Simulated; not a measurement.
# GaN (P6_3mc): the host for defect calculations

Before any defect goes in: GaN (P6_3mc) at rest, and how it screens a charge.

Program: an electronic-structure code. Level of theory: plane-wave PAW DFT, PBEsol; relaxation of the host's cell and atoms; PAW set soft_1, in the first sound run; inputs show where later runs differ. Results are calculated unless marked as measured.

Most raw output is cut from this account.

## 1. The starting structure

It takes space group P6_3mc (No. 186, hexagonal). Conventional cell: a = 3.189 Å, b = 3.189 Å, c = 5.192 Å, α = 90.00°, β = 90.00°, γ = 120.00°. Nearest to Ga lie 4 N at 1.95 to 1.96 Å. Nearest to N lie 4 Ga at 1.95 to 1.96 Å. Farther neighbours and most contacts between anions are not listed.

## 2. Host cell relaxation

Lattice and positions are set free, within the symmetry that the program keeps.

cell/input.yaml

```yaml
crystal:
  lattice:
    - [3.1889304, 0.0, 0.0]
    - [-1.5944652, 2.7616947, 0.0]
    - [0.0, 0.0, 5.1923572]
  atoms:
    - { symbol: Ga, position: [0.66666667, 0.33333333, 0.49908371] }
    - { symbol: Ga, position: [0.33333333, 0.66666667, 0.99908371] }
    - { symbol: "N", position: [0.66666667, 0.33333333, 0.87591629] }
    - { symbol: "N", position: [0.33333333, 0.66666667, 0.37591629] }
basis:
  ecutwfc: 420
  xc_grid: 2
hamiltonian:
  xc: pbesol
  pseudopotentials: { kind: paw, paw: { folder: soft_1 }, xc_functional: pbe }
kpoints:
  mp_grid: { grid: [10, 10, 6] }
scf:
  occupations: { method: fixed }
  max_iter: 100
relax:
  f_tol: 0.005
  max_steps: 60
  cell: {}
output:
  forces: true
  stress: true
checkpoint:
  write: "../cell.run"
  compress: false
  write_wavefunctions: false
  write_every: 100000
```

Command:

```
dft run input.yaml --threads 32 --pin off --max-ram 84787MiB --backend cpu --events-out ev --progress --plain --runs-dir out
```

The job ended after 2.9 s (32 threads of Arm Neoverse V2, shared host; peak memory 0.26 GiB).

Relaxation path:

```
step  energy less that of the first step (eV)  largest force component (eV/Å)  pressure (GPa)  volume (Å³)
   1                                   0.0000                          0.0058           -0.96        45.73
   2                                  -0.0009                          0.0037           -0.39        45.59
   3                                  -0.0012                          0.0010            0.01        45.49
  4*                                  -0.0007                          0.0010           -0.01        45.49
```

Relaxation steps marked * repeat the geometry before them on a plane-wave basis chosen anew for their cell, so energy and pressure can jump there.

The run keeps the 12 symmetry operations that it works with, so distortions that break them were not tested.

```
conventional cell, symmetrised  before  after  change
                         a (Å)   3.189  3.183  -0.2 %
                         b (Å)   3.189  3.183  -0.2 %
                         c (Å)   5.192  5.185  -0.1 %
              volume (Å³/atom)   11.43  11.37  -0.5 %
```

The relaxed structure:

```xyz
4
Lattice="3.1829 0.0000 0.0000 -1.5914 2.7564 0.0000 0.0000 0.0000 5.1855" Properties=species:S:1:pos:R:3 pbc="T T T"
Ga    1.5914    0.9188    2.5885
Ga    0.0000    1.8376    5.1812
N     1.5914    0.9188    4.5415
N     0.0000    1.8376    1.9488
```

This step gave:

| Property | Result |
| --- | --- |
| pressure | -0.006791 GPa |

The cell shrank by 0.5 % in volume.

## 3. Dielectric tensors of the host

The response to a uniform electric field gives the electronic dielectric tensor.

This step: plane-wave PAW DFPT, PBEsol; dielectric tensors, Born charges and zone-centre modes of the host; PAW set soft_1.

eps/input.yaml

```yaml
crystal:
  lattice:
    - [3.182861788, 0.0, 0.0]
    - [-1.591430894, 2.7564391652, 0.0]
    - [0.0, 0.0, 5.1854617653]
  atoms:
    - { symbol: Ga, position: [0.6666666667, 0.3333333333, 0.4991792411] }
    - { symbol: Ga, position: [0.3333333333, 0.6666666667, 0.9991792411] }
    - { symbol: "N", position: [0.6666666667, 0.3333333333, 0.8758207589] }
    - { symbol: "N", position: [0.3333333333, 0.6666666667, 0.3758207589] }
basis:
  ecutwfc: 420
hamiltonian:
  xc: pbesol
  pseudopotentials: { kind: paw, paw: { folder: soft_1 }, xc_functional: pbe }
kpoints:
  mp_grid: { grid: [9, 9, 5] }
scf:
  occupations: { method: fixed }
  max_iter: 100
phonons:
  method: dfpt
  dielectric: true
  rigid_motions: translations
```

Wall time 20 s (32 threads); peak memory 0.84 GiB.

Electronic dielectric tensor:

```
5.83 0.00 0.00
0.00 5.83 0.00
0.00 0.00 6.02
```

Static dielectric tensor:

```
10.10  0.00  0.00
 0.00 10.10  0.00
 0.00  0.00 11.18
```

The principal values of the electronic dielectric tensor are 5.83, 5.83 and 6.02. The principal values of the static dielectric tensor are 10.10, 10.10 and 11.18.

## 4. Defect free supercell relaxed in its symmetry

This cell, the one that will hold the defects, is built from the relaxed host. Its coarser k-points can move the atoms a little, so it is relaxed from the symmetric sites, as the reference for the test of stability.

This step: plane-wave PAW DFT, PBEsol; relaxation of the defect-free supercell in its symmetry; PAW set soft_1.

System of this step: GaN (P6_3mc). The cell holds 72 atoms: 36 Ga and 36 N. Its edges and angles: a = 9.549 Å, b = 9.549 Å, c = 10.371 Å, α = 90.0°, β = 90.0°, γ = 120.0°.

pristine.symmetric/input.yaml

```yaml
crystal:
  lattice:
    - [9.5485853641, 0.0, 0.0]
    - [-4.774292682, 8.2693174955, 0.0]
    - [0.0, 0.0, 10.3709235306]
  atoms:
    - { symbol: Ga, position: [0.2222222222, 0.1111111111, 0.2495896206] }
    - { symbol: Ga, position: [0.1111111111, 0.2222222222, 0.4995896206] }
    - { symbol: "N", position: [0.2222222222, 0.1111111111, 0.4379103794] }
    - { symbol: "N", position: [0.1111111111, 0.2222222222, 0.1879103794] }
    - { symbol: Ga, position: [0.2222222222, 0.1111111111, 0.7495896206] }
    - { symbol: Ga, position: [0.1111111111, 0.2222222222, 0.9995896206] }
    - { symbol: "N", position: [0.2222222222, 0.1111111111, 0.9379103794] }
    - { symbol: "N", position: [0.1111111111, 0.2222222222, 0.6879103794] }
    - { symbol: Ga, position: [0.2222222222, 0.4444444444, 0.2495896206] }
    - { symbol: Ga, position: [0.1111111111, 0.5555555556, 0.4995896206] }
    - { symbol: "N", position: [0.2222222222, 0.4444444444, 0.4379103794] }
    - { symbol: "N", position: [0.1111111111, 0.5555555556, 0.1879103794] }
    - { symbol: Ga, position: [0.2222222222, 0.4444444444, 0.7495896206] }
    - { symbol: Ga, position: [0.1111111111, 0.5555555556, 0.9995896206] }
    - { symbol: "N", position: [0.2222222222, 0.4444444444, 0.9379103794] }
    - { symbol: "N", position: [0.1111111111, 0.5555555556, 0.6879103794] }
    - { symbol: Ga, position: [0.2222222222, 0.7777777778, 0.2495896206] }
    - { symbol: Ga, position: [0.1111111111, 0.8888888889, 0.4995896206] }
    - { symbol: "N", position: [0.2222222222, 0.7777777778, 0.4379103794] }
    - { symbol: "N", position: [0.1111111111, 0.8888888889, 0.1879103794] }
    - { symbol: Ga, position: [0.2222222222, 0.7777777778, 0.7495896206] }
    - { symbol: Ga, position: [0.1111111111, 0.8888888889, 0.9995896206] }
    - { symbol: "N", position: [0.2222222222, 0.7777777778, 0.9379103794] }
    - { symbol: "N", position: [0.1111111111, 0.8888888889, 0.6879103794] }
    - { symbol: Ga, position: [0.5555555556, 0.1111111111, 0.2495896206] }
    - { symbol: Ga, position: [0.4444444444, 0.2222222222, 0.4995896206] }
    - { symbol: "N", position: [0.5555555556, 0.1111111111, 0.4379103794] }
    - { symbol: "N", position: [0.4444444444, 0.2222222222, 0.1879103794] }
    - { symbol: Ga, position: [0.5555555556, 0.1111111111, 0.7495896206] }
    - { symbol: Ga, position: [0.4444444444, 0.2222222222, 0.9995896206] }
    - { symbol: "N", position: [0.5555555556, 0.1111111111, 0.9379103794] }
    - { symbol: "N", position: [0.4444444444, 0.2222222222, 0.6879103794] }
    - { symbol: Ga, position: [0.5555555556, 0.4444444444, 0.2495896206] }
    - { symbol: Ga, position: [0.4444444444, 0.5555555556, 0.4995896206] }
    - { symbol: "N", position: [0.5555555556, 0.4444444444, 0.4379103794] }
    - { symbol: "N", position: [0.4444444444, 0.5555555556, 0.1879103794] }
    - { symbol: Ga, position: [0.5555555556, 0.4444444444, 0.7495896206] }
    - { symbol: Ga, position: [0.4444444444, 0.5555555556, 0.9995896206] }
    - { symbol: "N", position: [0.5555555556, 0.4444444444, 0.9379103794] }
    - { symbol: "N", position: [0.4444444444, 0.5555555556, 0.6879103794] }
    - { symbol: Ga, position: [0.5555555556, 0.7777777778, 0.2495896206] }
    - { symbol: Ga, position: [0.4444444444, 0.8888888889, 0.4995896206] }
    - { symbol: "N", position: [0.5555555556, 0.7777777778, 0.4379103794] }
    - { symbol: "N", position: [0.4444444444, 0.8888888889, 0.1879103794] }
    - { symbol: Ga, position: [0.5555555556, 0.7777777778, 0.7495896206] }
    - { symbol: Ga, position: [0.4444444444, 0.8888888889, 0.9995896206] }
    - { symbol: "N", position: [0.5555555556, 0.7777777778, 0.9379103794] }
    - { symbol: "N", position: [0.4444444444, 0.8888888889, 0.6879103794] }
    - { symbol: Ga, position: [0.8888888889, 0.1111111111, 0.2495896206] }
    - { symbol: Ga, position: [0.7777777778, 0.2222222222, 0.4995896206] }
    - { symbol: "N", position: [0.8888888889, 0.1111111111, 0.4379103794] }
    - { symbol: "N", position: [0.7777777778, 0.2222222222, 0.1879103794] }
    - { symbol: Ga, position: [0.8888888889, 0.1111111111, 0.7495896206] }
    - { symbol: Ga, position: [0.7777777778, 0.2222222222, 0.9995896206] }
    - { symbol: "N", position: [0.8888888889, 0.1111111111, 0.9379103794] }
    - { symbol: "N", position: [0.7777777778, 0.2222222222, 0.6879103794] }
    - { symbol: Ga, position: [0.8888888889, 0.4444444444, 0.2495896206] }
    - { symbol: Ga, position: [0.7777777778, 0.5555555556, 0.4995896206] }
    - { symbol: "N", position: [0.8888888889, 0.4444444444, 0.4379103794] }
    - { symbol: "N", position: [0.7777777778, 0.5555555556, 0.1879103794] }
    - { symbol: Ga, position: [0.8888888889, 0.4444444444, 0.7495896206] }
    - { symbol: Ga, position: [0.7777777778, 0.5555555556, 0.9995896206] }
    - { symbol: "N", position: [0.8888888889, 0.4444444444, 0.9379103794] }
    - { symbol: "N", position: [0.7777777778, 0.5555555556, 0.6879103794] }
    - { symbol: Ga, position: [0.8888888889, 0.7777777778, 0.2495896206] }
    - { symbol: Ga, position: [0.7777777778, 0.8888888889, 0.4995896206] }
    - { symbol: "N", position: [0.8888888889, 0.7777777778, 0.4379103794] }
    - { symbol: "N", position: [0.7777777778, 0.8888888889, 0.1879103794] }
    - { symbol: Ga, position: [0.8888888889, 0.7777777778, 0.7495896206] }
    - { symbol: Ga, position: [0.7777777778, 0.8888888889, 0.9995896206] }
    - { symbol: "N", position: [0.8888888889, 0.7777777778, 0.9379103794] }
    - { symbol: "N", position: [0.7777777778, 0.8888888889, 0.6879103794] }
basis:
  ecutwfc: 420
  xc_grid: 2
hamiltonian:
  xc: pbesol
  pseudopotentials: { kind: paw, paw: { folder: soft_1 }, xc_functional: pbe }
kpoints:
  mp_grid: { grid: [1, 1, 1] }
scf:
  occupations: { method: fermi_dirac, width: 0.01 }
  max_iter: 100
  lower_state_search: "off"
output:
  forces: true
relax:
  f_tol: 0.015
  max_steps: 60
  escape_saddle: false
checkpoint:
  write: "../pristine.symmetric.run"
  compress: false
  write_wavefunctions: false
  write_every: 100000
```

Command:

```
dft run input.yaml --threads 32 --pin off --max-ram 84787MiB --backend cuda --events-out ev --progress --plain --runs-dir out --max-vram 78GiB
```

Wall time 2.2 s (1 × NVIDIA GB200 with 32 threads); peak memory 1 GiB; 4.5 s of CPU time.

Hardly anything moved in the relaxation; the energy changed by under 0.2 meV an atom.

## 5. Defect free supercell relaxed from displaced atoms

This step: plane-wave PAW DFT, PBEsol; relaxation of the defect-free supercell from random displacements, a test of the host's stability; PAW set soft_1.

pristine.rattled/input.yaml, as its differences from pristine.symmetric/input.yaml of step 4:

```diff
@@ -94,6 +94,6 @@
   f_tol: 0.015
-  max_steps: 60
-  escape_saddle: false
+  max_steps: 120
+  random_displacement: { amplitude: 0.06, seed: 3283 }
 checkpoint:
-  write: "../pristine.symmetric.run"
+  write: "../pristine.rattled.run"
   compress: false
```

The job ended after 5.1 s (1 × NVIDIA GB200 with 32 threads; peak memory 1.1 GiB).

Step by step:

```
step  energy less that of the first step (eV)  largest force component (eV/Å)
   1                                   0.0000                          1.8167
   2                                  -1.6689                          0.9196
   3                                  -2.2951                          0.0157
   4                                  -2.2951                          0.0151
   5                                  -2.2952                          0.0002
```

The relaxation ends 32 meV an atom lower than the displaced start, with a largest force component of 2.1e-4 eV/Å.

## 6. Host on a dense mesh

This step: plane-wave PAW DFT, PBEsol; single point of the defect-free host, a test of the k-point sampling; PAW set soft_1.

System of this step: GaN (P6_3mc). Symmetry: P6_3mc, No. 186, hexagonal system. Conventional cell: a = 3.183 Å, b = 3.183 Å, c = 5.185 Å, α = 90.00°, β = 90.00°, γ = 120.00°. Nearest to Ga lie 4 N at 1.95 Å. Nearest to N lie 4 Ga at 1.95 Å. Farther neighbours and most contacts between anions are not listed.

dense/input.yaml, as its differences from eps/input.yaml of step 3:

```diff
@@ -12,2 +12,3 @@
   ecutwfc: 420
+  xc_grid: 2
 hamiltonian:
@@ -16,9 +17,11 @@
 kpoints:
-  mp_grid: { grid: [9, 9, 5] }
+  mp_grid: { grid: [10, 10, 6] }
 scf:
-  occupations: { method: fixed }
+  occupations: { method: fermi_dirac, width: 0.01 }
   max_iter: 100
-phonons:
-  method: dfpt
-  dielectric: true
-  rigid_motions: translations
+  lower_state_search: "off"
+checkpoint:
+  write: "../dense.run"
+  compress: false
+  write_wavefunctions: false
+  write_every: 100000
```

Command:

```
dft run input.yaml --threads 32 --pin off --max-ram 84787MiB --backend cpu --events-out ev --progress --plain --runs-dir out
```

Run time: 0.84 s. Hardware: 32 threads; peak memory 0.23 GiB.

## 7. Defect free supercell at the zone centre

The supercell is run at the zone centre, to see how far that sampling misses the dense mesh.

System of this step: GaN (P6_3mc). The cell holds 72 atoms: 36 Ga and 36 N. Cell: a = 9.549 Å, b = 9.549 Å, c = 10.371 Å, α = 90.0°, β = 90.0°, γ = 120.0°.

pristine.sampling_gamma/input.yaml, as its differences from pristine.rattled/input.yaml of step 5:

```diff
@@ -90,10 +90,4 @@
   lower_state_search: "off"
-output:
-  forces: true
-relax:
-  f_tol: 0.015
-  max_steps: 120
-  random_displacement: { amplitude: 0.06, seed: 3283 }
 checkpoint:
-  write: "../pristine.rattled.run"
+  write: "../pristine.sampling_gamma.run"
   compress: false
```

Command:

```
dft run input.yaml --threads 32 --pin off --max-ram 84787MiB --backend cuda --events-out ev --progress --plain --runs-dir out --max-vram 78GiB
```

Run time: 1.8 s. Hardware: 1 × NVIDIA GB200 with 32 threads; peak memory 0.93 GiB.

## 8. Defect free supercell at the quarter point

The supercell is run at one point off the zone centre, to see how far that sampling misses the dense mesh.

pristine.sampling_quarter/input.yaml, as its differences from pristine.sampling_gamma/input.yaml of step 7:

```diff
@@ -85,3 +85,3 @@
 kpoints:
-  mp_grid: { grid: [1, 1, 1] }
+  mp_grid: { grid: [1, 1, 1], shift: [0.25, 0.25, 0.25] }
 scf:
@@ -91,3 +91,3 @@
 checkpoint:
-  write: "../pristine.sampling_gamma.run"
+  write: "../pristine.sampling_quarter.run"
   compress: false
```

It took 2 s on 1 × NVIDIA GB200 with 32 threads; peak memory 1.1 GiB; 3 s of CPU time.

## 9. Outcome

```
primitive cell vectors, lengths                                      : 3.183, 3.183, 5.185 Å
electronic dielectric constant                                       : principal values (5.83, 5.83, 6.02)
static dielectric constant                                           : principal values (10.10, 10.10, 11.18)
gap on the k-mesh of the response run (PBEsol)                       : 1.88 eV
supercell relaxed in its symmetry less the displaced and relaxed one : 0.000 eV
energy an atom at the zone centre alone less that on the dense mesh  : 0.078 eV
energy an atom at one point at (¼, ¼, ¼) less that on the dense mesh : -0.024 eV
```

In words: Step 5: The energy fell by 2.295 eV from the randomly displaced start; the atoms end within 0.005 Å of the sites as typed, once the mean shift is taken out. The displaced cell ends within 0.01 eV of the symmetric one relaxed in its symmetry, so no lower structure shows in this supercell. The k-mesh can miss the band edges, so this gap is an upper bound at this level. All at zero temperature.

[Logs are printed without paths, hosts, clocks, repeated set-up lines and the standing remarks that a program may print on its own settings, such as how far it seeks lower states.]

[Hosts, paths, dates, database ids (printed as entryN), source tags and the programs' standing remarks are cut or masked in the printed files.]

[Runs of the host that timed out are not shown.]

[For some hosts the program warned that the k-mesh of the response run may be too coarse for force constants and the static dielectric constant; such warnings are not always shown.]

[The program warned that the k-mesh of a response run behind this text may be too coarse: force constants, and the static dielectric constant and all else formed from them, are not shown converged.]
